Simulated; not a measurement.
## In2O3 (R-3c): S_O, q = 0

Wanted: the geometry of S_O at charge 0 in In2O3 (R-3c), and the states that it brings. We take a cell of 80 host atoms with 1 O taken out and 1 S put in.

Method: plane-wave PAW DFT, r2SCAN; relaxation and single points of a defect supercell.

**1. The structure**

The cell holds 80 atoms: 32 In, 47 O and 1 S. Cell: a = 11.607 Å, b = 11.607 Å, c = 11.607 Å, α = 56.7°, β = 56.7°, γ = 56.7°. It derives from In2O3 (space group R-3c). Nearest the centre at fractional (0.523, 0.375, 0.727): S55 at 0.00 Å, In74 at 2.13 Å, In53 at 2.13 Å, In12 at 2.26 Å, In11 at 2.26 Å, O6 at 2.83 Å, O37 at 2.83 Å, O38 at 2.95 Å.

As a file:

```xyz
80
Lattice="5.5087 3.1804 9.7090 -5.5087 3.1804 9.7090 0.0000 -6.3609 9.7090" Properties=species:S:1:pos:R:3 pbc="T T T"
In    0.0000    0.0000    9.3634
In    0.0000    0.0000   12.4819
In    0.0000    0.0000    5.2001
In    0.0000    0.0000    2.0816
O    -1.9374   -0.1753    6.0681
O     0.8169    1.7655    6.0681
O     1.1205   -1.5902    6.0681
O     1.9374    0.1753    8.4954
O    -1.1205    1.5902    8.4954
O    -0.8169   -1.7655    8.4954
In    0.0000   -3.1804   14.2179
In    0.0000   -3.1804   17.3364
In    0.0000   -3.1804   10.0546
In    0.0000   -3.1804    6.9361
O    -1.9374   -3.3557   10.9226
O     0.8169   -1.4149   10.9226
O     1.1205   -4.7707   10.9226
O     1.9374   -3.0052   13.3499
O    -1.1205   -1.5902   13.3499
O    -0.8169   -4.9460   13.3499
In   -2.7543    1.5902   14.2179
In   -2.7543    1.5902   17.3364
In   -2.7543    1.5902   10.0546
In   -2.7543    1.5902    6.9361
O    -4.6918    1.4149   10.9226
O    -1.9374    3.3557   10.9226
O    -1.6338    0.0000   10.9226
O    -0.8169    1.7655   13.3499
O    -3.8749    3.1804   13.3499
O    -3.5713   -0.1753   13.3499
In   -2.7543   -1.5902   19.0724
In   -2.7543   -1.5902   22.1909
In   -2.7543   -1.5902   14.9091
In   -2.7543   -1.5902   11.7906
O    -4.6918   -1.7655   15.7771
O    -1.9374    0.1753   15.7771
O    -1.6338   -3.1804   15.7771
O    -0.8169   -1.4149   18.2044
O    -3.8749    0.0000   18.2044
O    -3.5713   -3.3557   18.2044
In    2.7543    1.5902   14.2179
In    2.7543    1.5902   17.3364
In    2.7543    1.5902   10.0546
In    2.7543    1.5902    6.9361
O     0.8169    1.4149   10.9226
O     3.5713    3.3557   10.9226
O     3.8749    0.0000   10.9226
O     4.6918    1.7655   13.3499
O     1.6338    3.1804   13.3499
O     1.9374   -0.1753   13.3499
In    2.7543   -1.5902   19.0724
In    2.7543   -1.5902   22.1909
In    2.7543   -1.5902   14.9091
In    2.7543   -1.5902   11.7906
S     0.8169   -1.7655   15.7771
O     3.5713    0.1753   15.7771
O     3.8749   -3.1804   15.7771
O     4.6918   -1.4149   18.2044
O     1.6338    0.0000   18.2044
O     1.9374   -3.3557   18.2044
In    0.0000    3.1804   19.0724
In    0.0000    3.1804   22.1909
In    0.0000    3.1804   14.9091
In    0.0000    3.1804   11.7906
O    -1.9374    3.0052   15.7771
O     0.8169    4.9460   15.7771
O     1.1205    1.5902   15.7771
O     1.9374    3.3557   18.2044
O    -1.1205    4.7707   18.2044
O    -0.8169    1.4149   18.2044
In    0.0000    0.0000   23.9269
In    0.0000    0.0000   27.0454
In    0.0000    0.0000   19.7636
In    0.0000    0.0000   16.6451
O    -1.9374   -0.1753   20.6316
O     0.8169    1.7655   20.6316
O     1.1205   -1.5902   20.6316
O     1.9374    0.1753   23.0589
O    -1.1205    1.5902   23.0589
O    -0.8169   -1.7655   23.0589
```

Screening for the image-charge correction: ε∞ = (5.22, 5.22, 4.98), ε0 = (12.14, 12.14, 15.15), computed on the host (DFPT, PBEsol, on the r2SCAN cell), and a cell off the functional's own equilibrium shifts the ionic part.

The cell's shortest repeat is 11.0 Å.

**2. Relaxation, r2SCAN**

Random displacements of about 0.05 Å break the site symmetry at the start, so that the relaxation can reach a distorted minimum if there is one. Forces are taken at one point at (¼, ¼, ¼).

Input file q0.relax/input.yaml:

```yaml
crystal:
  lattice:
    - [2.75434774, 1.59022343, 4.85449674]
    - [-2.75434774, 1.59022343, 4.85449674]
    - [0.0, -3.1804468, 4.85449676]
  atoms:
    - { symbol: In, position: [0.64293421, 0.64293421, 0.64293421] }
    - { symbol: In, position: [0.85706579, 0.85706579, 0.85706579] }
    - { symbol: In, position: [0.35706579, 0.35706579, 0.35706579] }
    - { symbol: In, position: [0.14293421, 0.14293421, 0.14293421] }
    - { symbol: O, position: [0.04658888, 0.75, 0.45341112] }
    - { symbol: O, position: [0.75, 0.45341112, 0.04658888] }
    - { symbol: O, position: [0.45341112, 0.04658888, 0.75] }
    - { symbol: O, position: [0.95341112, 0.25, 0.54658888] }
    - { symbol: O, position: [0.54658888, 0.95341112, 0.25] }
    - { symbol: O, position: [0.25, 0.54658888, 0.95341112] }
  supercell: [2, 2, 2]
  defects: [{ substitution: { at: 54, symbol: S } }]
basis:
  ecutwfc: 500
  xc_grid: 2
hamiltonian:
  xc: r2scan
  pseudopotentials: { kind: paw, paw: { folder: soft_1 } }
kpoints:
  mp_grid: { grid: [1, 1, 1], shift: [0.25, 0.25, 0.25] }
scf:
  occupations: { method: fixed }
  max_iter: 100
output:
  forces: true
  charged_corrections:
    epsilon: [5.22, 5.22, 4.98]
    static_epsilon: [12.14, 12.14, 15.15]
relax:
  f_tol: 0.02
  max_steps: 80
  random_displacement: { amplitude: 0.05, seed: 6867 }
checkpoint:
  write: "../q0.relax.run"
  compress: false
  write_wavefunctions: true
  write_every: 100000
```

Started as:

```bash
dft run input.yaml --threads 8 --pin off --max-ram 15073MiB --backend cpu --events-out ev --progress --plain --runs-dir out
```

Numbers of over 12 decimals in the logs are rounded to 6 here.

Output:

```text
[... repeated set-up lines and file paths are left out, and long positions are rounded to six places ...]
Engine: dft, x86_64-unknown-linux-gnu
Pseudopotentials: kind: paw
Pseudopotential: In, paw, valence charge 13, recommended cutoff 500 eV (meta_gga), soft_1/In.paw
Pseudopotential: O, paw, valence charge 6, recommended cutoff 500 eV (meta_gga), soft_1/O.paw
Pseudopotential: S, paw, valence charge 6, recommended cutoff 500 eV (meta_gga), soft_1/S.paw
Functional definition: r2SCAN
  parameter k0 = 0.174
  parameter k1 = 0.065
  parameter a1 = 4.9479
  exchange = r2scan_x(k0 = k0, k1 = k1, a1 = a1)
  correlation = r2scan_c
Crystal: 80 atoms, lattice volume = 1020.616 Å³
Basis set: ecut = 500 eV, 25859 PW (Γ), exchange–correlation on 180×180×180 points (8 copies of the dense FFT grid, shifted against one another)
Bands: 432, of which v1, the nominal top of the filled ones, is band 352 counted from 1 (351 counted from 0)
Symmetry: 1 space group operations
k-points: 1
Non-local potential: In, projectors of the file, l = 0: 2, l = 1: 2, l = 2: 2, l = 3: 1
Non-local potential: O, projectors of the file, l = 0: 2, l = 1: 2, l = 2: 1
Non-local potential: S, projectors of the file, l = 0: 2, l = 1: 2, l = 2: 1
PAW form: soft (Blöchl's): semilocal exchange-correlation on the pseudo side does not see the compensation charge
PAW frozen core: In, regenerated for the run's functional (the file was generated under x = pbe(κ = 0.804, μ = 0.219515), c = pbe(β = 0.066725))
PAW frozen core: O, regenerated for the run's functional (the file was generated under x = pbe(κ = 0.804, μ = 0.219515), c = pbe(β = 0.066725))
PAW frozen core: S, regenerated for the run's functional (the file was generated under x = pbe(κ = 0.804, μ = 0.219515), c = pbe(β = 0.066725))
PAW one-centre angular grid: In, 590 points (default); XC on 160 Gauss nodes
PAW one-centre angular grid: O, 302 points (default); XC on 160 Gauss nodes
PAW one-centre angular grid: S, 302 points (default); XC on 160 Gauss nodes
Initial density: superposition of atomic densities (chi_scale 0.1, normalization cell, long waves kept (reshape's long-wave potential 0.31 eV rms))
Initial wavefunctions: pseudopotential atomic-orbital guess
Functional: x = r2scan, c = r2scan; τ floored in thin density (d = 2e-4 eV/Å³)
SCF iter   1: F=—  HF=-207231.273600 eV  |F-HF|=—  |Δ(HF+E_count)|=         —  Δρ=7.36e-2  dr2=4.31e1  dr2_τ=3.79e0  ethr=3.10e-3  ⟨swp⟩=5.0  Hψ=1437  notcnv=0  defer=77
preconditioner: auto → Resta (q_TF=auto, 2.565 Å⁻¹)  ε∞=4.0  [insulator: Δε(μ)=2.235 eV  Ē_g=17.731 eV  n_scr=294 (ndim 8)  ℏωp=30.8 eV  f_vac=0.000  ε∞_Penn≈4.0]
SCF iter   2: F=—  HF=-207226.154842 eV  |F-HF|=—  |Δ(HF+E_count)|=    5.12e0  Δρ=3.83e-2  dr2=1.08e1  dr2_τ=4.66e-1  ethr=3.10e-3  ⟨swp⟩=2.0  Hψ=783  notcnv=0  defer=78
SCF iter   3: F=—  HF=-207225.493795 eV  |F-HF|=—  |Δ(HF+E_count)|=   6.61e-1  Δρ=7.64e-3  dr2=7.14e-1  dr2_τ=6.59e-2  ethr=1.54e-3  ⟨swp⟩=2.0  Hψ=777  notcnv=0  defer=78
SCF iter   4: F=—  HF=-207225.459160 eV  |F-HF|=—  |Δ(HF+E_count)|=   3.46e-2  Δρ=3.73e-3  dr2=9.49e-2  dr2_τ=1.36e-2  ethr=1.01e-4  ⟨swp⟩=2.0  Hψ=823  notcnv=0  defer=78
SCF iter   5: F=—  HF=-207225.463170 eV  |F-HF|=—  |Δ(HF+E_count)|=   4.01e-3  Δρ=1.00e-3  dr2=9.25e-3  dr2_τ=6.38e-4  ethr=1.35e-5  ⟨swp⟩=2.0  Hψ=704  notcnv=0  defer=78
SCF iter   6: F=—  HF=-207225.466565 eV  |F-HF|=—  |Δ(HF+E_count)|=   3.39e-3  Δρ=6.45e-4  dr2=3.61e-3  dr2_τ=3.99e-4  ethr=1.31e-6  ⟨swp⟩=2.0  Hψ=714  notcnv=0  defer=78
SCF iter   7: F=—  HF=-207225.465935 eV  |F-HF|=—  |Δ(HF+E_count)|=   6.30e-4  Δρ=1.17e-4  dr2=1.49e-4  dr2_τ=1.42e-5  ethr=5.13e-7  ⟨swp⟩=2.0  Hψ=712  notcnv=0  defer=78
SCF iter   8: F=—  HF=-207225.465970 eV  |F-HF|=—  |Δ(HF+E_count)|=   3.51e-5  Δρ=4.20e-5  dr2=1.72e-5  dr2_τ=1.36e-6  ethr=2.12e-8  ⟨swp⟩=2.0  Hψ=674  notcnv=0  defer=78
SCF iter   9: F=-207225.465968 eV  HF=-207225.465973 eV  |F-HF|=4.60e-6  |Δ(HF+E_count)|=   2.93e-6  Δρ=2.84e-5  dr2=6.86e-6  dr2_τ=7.93e-7  ethr=1.42e-9  ⟨swp⟩=4.0  Hψ=1290  notcnv=0
SCF 1 converged in 9 iterations: F = -207225.465968 eV  dr2 = 6.86e-6
  greatest PAW one-centre occupation: 0.990 electrons in one spin orbital (limit 2), on the In atom at site 13 (counted from 0), in its partial waves of l = 2
relax step   1: F+E_penalty+E_count = -207225.46596805 eV  Δ(F+E_penalty+E_count) = +0.000e0 eV  max|allowed force component| = 7.207e0 eV/Å  Δτ_max = 0.0000 Å  (9 SCF iters, dr2 threshold 1.00e-5 eV, accepted)
[... the SCF cycles and remarks between the steps are left out from here to the last step ...]
relax step   2: F+E_penalty+E_count = -207228.71732925 eV  Δ(F+E_penalty+E_count) = -3.251e0 eV  max|allowed force component| = 1.364e0 eV/Å  Δτ_max = 0.1946 Å  (7 SCF iters, dr2 threshold 1.00e-4 eV, accepted)
relax step   3: F+E_penalty+E_count = -207229.47032645 eV  Δ(F+E_penalty+E_count) = -7.530e-1 eV  max|allowed force component| = 2.040e-1 eV/Å  Δτ_max = 0.1325 Å  (6 SCF iters, dr2 threshold 1.00e-4 eV, accepted)
relax step   4: F+E_penalty+E_count = -207229.48390834 eV  Δ(F+E_penalty+E_count) = -1.358e-2 eV  max|allowed force component| = 5.396e-2 eV/Å  Δτ_max = 0.0243 Å  (6 SCF iters, dr2 threshold 2.60e-6 eV, accepted)
SCF iter   1: F=—  HF=-207229.482895 eV  |F-HF|=—  |Δ(HF+E_count)|=         —  Δρ=3.89e-4  dr2=1.10e-3  dr2_τ=6.72e-3  ethr=1.29e-6  ⟨swp⟩=4.0  Hψ=971  notcnv=0  defer=78
SCF iter   2: F=—  HF=-207229.483817 eV  |F-HF|=—  |Δ(HF+E_count)|=   9.21e-4  Δρ=1.68e-4  dr2=1.82e-4  dr2_τ=1.74e-5  ethr=1.56e-7  ⟨swp⟩=2.0  Hψ=823  notcnv=0  defer=78
SCF iter   3: F=—  HF=-207229.483852 eV  |F-HF|=—  |Δ(HF+E_count)|=   3.58e-5  Δρ=6.13e-5  dr2=4.22e-5  dr2_τ=4.73e-6  ethr=2.59e-8  ⟨swp⟩=2.0  Hψ=674  notcnv=0  defer=75
SCF iter   4: F=—  HF=-207229.485350 eV  |F-HF|=—  |Δ(HF+E_count)|=   1.50e-3  Δρ=2.66e-5  dr2=7.88e-6  dr2_τ=6.77e-7  ethr=6.00e-9  ⟨swp⟩=2.0  Hψ=500  notcnv=0  defer=75
SCF iter   5: F=—  HF=-207229.485351 eV  |F-HF|=—  |Δ(HF+E_count)|=   4.98e-7  Δρ=7.16e-6  dr2=6.37e-7  dr2_τ=4.85e-8  ethr=1.12e-9  ⟨swp⟩=3.0  Hψ=789  notcnv=0  defer=75
SCF iter   6: F=—  HF=-207229.485351 eV  |F-HF|=—  |Δ(HF+E_count)|=   4.06e-8  Δρ=4.01e-6  dr2=1.36e-7  dr2_τ=1.57e-8  ethr=1.42e-11  ⟨swp⟩=4.0  Hψ=1445  notcnv=0
SCF iter   7: F=-207229.485351 eV  HF=-207229.485351 eV  |F-HF|=8.61e-9  |Δ(HF+E_count)|=   9.84e-9  Δρ=1.52e-6  dr2=2.24e-8  dr2_τ=2.20e-9  ethr=1.42e-11  ⟨swp⟩=4.0  Hψ=1276  notcnv=0
SCF 5 converged in 7 iterations: F = -207229.485351 eV  dr2 = 2.24e-8
relax step   5: F+E_penalty+E_count = -207229.48535088 eV  Δ(F+E_penalty+E_count) = -1.443e-3 eV  max|allowed force component| = 9.163e-3 eV/Å  Δτ_max = 0.0046 Å  (7 SCF iters, accepted)
NSCF: frozen V_eff on 1 k-points
the band table was solved once a step of the walk had ended and its energy, with any forces and stress, was formed, with the checks that follow a solve (1698 applications of the Hamiltonian). They found nothing against the state; [...]
iter 1 solved again at ethr=3.23e-12 eV; its pass at ethr=3.10e-3 eV (dr2=2.27e-8 eV) is discarded
SCF iter   1: F=—  HF=-207229.485351 eV  |F-HF|=—  |Δ(HF+E_count)|=         —  Δρ=1.52e-6  dr2=2.24e-8  dr2_τ=2.20e-9  ethr=3.23e-12  ⟨swp⟩=2.0  Hψ=1477  notcnv=0
SCF iter   2: F=-207229.485351 eV  HF=-207229.485351 eV  |F-HF|=5.82e-10  |Δ(HF+E_count)|=  2.62e-10  Δρ=6.49e-7  dr2=4.49e-9  dr2_τ=4.74e-10  ethr=3.18e-12  ⟨swp⟩=3.0  Hψ=930  notcnv=0
SCF 6 converged in 2 iterations: F = -207229.485351 eV  dr2 = 4.49e-9
NSCF: frozen V_eff on 1 k-points
the band table was solved once a step of the walk had ended and its energy, with any forces and stress, was formed, with the checks that follow a solve (1196 applications of the Hamiltonian). They found nothing against the state; [...]
SCF converged after 2 iterations
Free energy (F): -207229.485351 eV
Harris-Foulkes:  -207229.485351 eV  (|F-HF|=5.82e-10)
Internal energy: -207229.485351 eV  (E = F + TS)
E sigma→0 (E₀):  -207229.485351 eV
Fermi energy:    9.011618 eV
--- Per-component energies (eV) ---
  E_band       = -125.105140
  E_kinetic    = 15162.854840
  E_local      = -45047.230489  (includes V_loc(G=0)·N_el)
  E_nonlocal   = 13046.323141
  E_hartree    = 17800.268035
  E_xc         = -7582.916163
  E_vxc        = -7843.579276  (∫ρ·V_xc dr)
  E_paw        = -144072.765583  (= ΣΔE_a)
  E_vpaw       = -11547.542204  (= ΣTr[D̂ρ^β])
  E_aug_tail   = 0.009229  (compensation charges beyond the density's cutoff)
  E_vtau       = 503.523466  (kinetic-family band-sum trace: ∫τ·v_τ [+ j·A + Jᵃ·Aᵃ] dr)
  E_ewald      = -56565.314947
  E_core_change = 29.286587  (= ΣΔE_core)
  E_smearing   = -0.000000  (= −TS)
  E_closure    = -0.000000  (closes the sum)
  Σ components = -207229.485351   (vs F -207229.485351, Δ=0.00e0)
--- Forces (eV/Å), atoms counted from 1 ---
  atom   1  In     0.00072544    -0.00037163     0.00105849
  atom   2  In    -0.00122223    -0.00044562    -0.00390368
  [... 3 atoms left out ...]
  atom   6  O      0.00208082    -0.00124783     0.00094241
  [... 4 atoms left out ...]
  atom  11  In     0.00136568     0.00435158     0.00142766
  atom  12  In     0.00543567     0.00256730    -0.00231658
  [... 5 atoms left out ...]
  atom  18  O      0.00099143     0.00075377    -0.00142339
  [... 18 atoms left out ...]
  atom  37  O     -0.00186320     0.00097093    -0.00181829
  atom  38  O     -0.00105091    -0.00051970     0.00124581
  [... 14 atoms left out ...]
  atom  53  In     0.00080543    -0.00038697    -0.00003204
  [... 1 atom left out ...]
  atom  55  S     -0.00476070    -0.00916357    -0.00097883
  [... 3 atoms left out ...]
  atom  59  O      0.00043160    -0.00054388    -0.00035785
  [... 14 atoms left out ...]
  atom  74  In    -0.00033293    -0.00048807     0.00298631
  [... 6 atoms left out ...]
  max |Σ_I F_I| component: 1.42e-4 eV/Å
--- Band table (eV) ---
  k-point 0: bands = ["-9.8794", "-9.6201", "-9.5632", "-9.5280", [... 424 left out ...] "19.7415", "19.8707", "19.9409", "20.0129"]
--- Relaxed structure (5 steps of the walk, 5 accepted, 0 SCFs on fresh bases) ---
  F+E_penalty+E_count = -207229.48535088 eV   max|allowed force component| = 9.163e-3 eV/Å
  atoms:
    - { symbol: In, position: [0.319985, 0.323088, 0.325038] }
    - { symbol: In, position: [0.430119, 0.425971, 0.432595] }
    [... 3 atoms left out ...]
    - { symbol: O, position: [0.370459, 0.226399, 0.027931] }
    [... 4 atoms left out ...]
    - { symbol: In, position: [0.312739, 0.313750, 0.828111] }
    - { symbol: In, position: [0.421959, 0.436149, 0.937366] }
    [... 5 atoms left out ...]
    - { symbol: O, position: [0.475951, 0.119450, 0.773055] }
    [... 18 atoms left out ...]
    - { symbol: O, position: [0.222160, 0.523493, 0.879612] }
    - { symbol: O, position: [0.477052, 0.630416, 0.774109] }
    [... 14 atoms left out ...]
    - { symbol: In, position: [0.698605, 0.150796, 0.671954] }
    [... 1 atom left out ...]
    - { symbol: S, position: [0.535499, 0.374927, 0.714638] }
    [... 3 atoms left out ...]
    - { symbol: O, position: [0.778734, 0.485537, 0.619215] }
    [... 14 atoms left out ...]
    - { symbol: In, position: [0.578130, 0.599067, 0.551426] }
    [... 6 atoms left out ...]
```

The job ended after 1.7 min (8 threads of AMD EPYC 7R32 (Zen 2), shared host; peak memory 3.9 GiB; 13 min of CPU time).

The steps of the relaxation:

| step | energy less that of the first step (eV) | largest force component (eV/Å) |
| --- | --- | --- |
| 1 | 0.0000 | 7.2065 |
| 2 | -3.2514 | 1.3639 |
| 3 | -4.0044 | 0.2040 |
| 4 | -4.0179 | 0.0540 |
| 5 | -4.0194 | 0.0092 |

The atoms that moved most (Å, from the sites as typed, ahead of the random displacement, the mean shift of all atoms taken out):

| atom | dx | dy | dz | length |
| --- | --- | --- | --- | --- |
| In74 | -0.114 | 0.241 | 0.138 | 0.300 |
| In53 | 0.265 | 0.022 | -0.138 | 0.300 |
| O70 | -0.107 | 0.058 | 0.089 | 0.151 |
| O79 | 0.104 | -0.064 | -0.089 | 0.151 |
| S55 | 0.069 | 0.120 | 0.001 | 0.138 |
| In12 | -0.076 | -0.049 | 0.096 | 0.132 |
| In11 | -0.004 | -0.090 | -0.095 | 0.131 |
| O59 | -0.017 | 0.087 | 0.082 | 0.121 |

The largest force component ends at 0.0092 eV/Å, within the tolerance of 0.02 eV/Å. The energy fell by 4.02 eV, counted from the randomly displaced start.

Neighbours of S55 at the end:

| atom | distance (Å) |
| --- | --- |
| In74 | 2.360 |
| In53 | 2.360 |
| In12 | 2.484 |
| In11 | 2.484 |
| O6 | 2.991 |
| O37 | 2.992 |
| O38 | 3.042 |
| O18 | 3.043 |

(Continued in part 2 of 2.)

[Logs are printed without paths, hosts, clocks, repeated set-up lines and the standing remarks that a program may print on its own settings, such as how far it seeks lower states.]

[Hosts, paths, dates, database ids (printed as entryN), source tags and the programs' standing remarks are cut or masked in the printed files.]

[A defect's name tells the site on which it was built; relaxed atoms can leave that site.]

[For some hosts the program warned that the k-mesh of the response run may be too coarse for force constants and the static dielectric constant; such warnings are not shown here.]
